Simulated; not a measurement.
Entries from a set of simulations; values are calculated unless marked as measured.

### TiPt (Pm-3m): phonons and vibrational spectra

Symmetry: Pm-3m, No. 221, cubic system. Conventional cell: a = 3.140 Å, b = 3.140 Å, c = 3.140 Å, α = 90.00°, β = 90.00°, γ = 90.00°. Ti has 8 Pt at 2.72 Å nearest. Pt has 8 Ti at 2.72 Å nearest. Farther neighbours are not listed.

* method: DFT PBEsol, scalar-relativistic, plane waves, PAW; PAW set soft_1
* program: unnamed code
* settings of one run: cutoff 420 eV, 16×16×16 k-mesh, 4×4×4 q-mesh, Methfessel-Paxton occupations, smearing width 0.2 eV, PAW set soft 1
* cost: 5 runs, 9.5 min in all on 4 threads of Arm Neoverse V2, shared host (the runs of this entry)
* notes: The program’s warnings: eigensolver not converged and vibrations at or below zero. With no gap, or one that is small against the smearing, the frequencies hang on the k mesh and the smearing, most of all near Kohn anomalies. Spin-orbit coupling is left out, which can matter for the heavy elements here. The PAW files were made for PBE and serve the other functionals too. A phonon run warned that its eigensolver left some bands unconverged in a pass. These are harmonic frequencies at zero temperature: anharmonic shifts, linewidths and thermal expansion are left out.
* space group after relaxation (within 0.01 Å): Pm-3m
* volume per atom: 15.5 Å³
* electronic character: no gap on this mesh
* highest optical mode at the zone centre (no LO-TO term): 149 cm⁻¹
* lowest optical zone-centre mode: 149 cm⁻¹
* lowest mode on the q mesh (acoustic modes at Γ apart): -109 cm⁻¹
* highest frequency on the path or at a solved wavevector: 246 cm⁻¹
* imaginary modes on the 4×4×4 q mesh: yes

Modes are clearly imaginary (beyond 10i cm⁻¹) at 7 of the 10 irreducible wavevectors, most at q = (0, -0.5, -0.5) (108.8i cm⁻¹), so this structure is not a minimum of the energy. The optical modes at Γ form one degenerate level at 149 cm⁻¹.

[Hosts, paths, dates, database ids (printed as entryN), source tags and the programs' standing remarks are cut or masked in the printed files.]
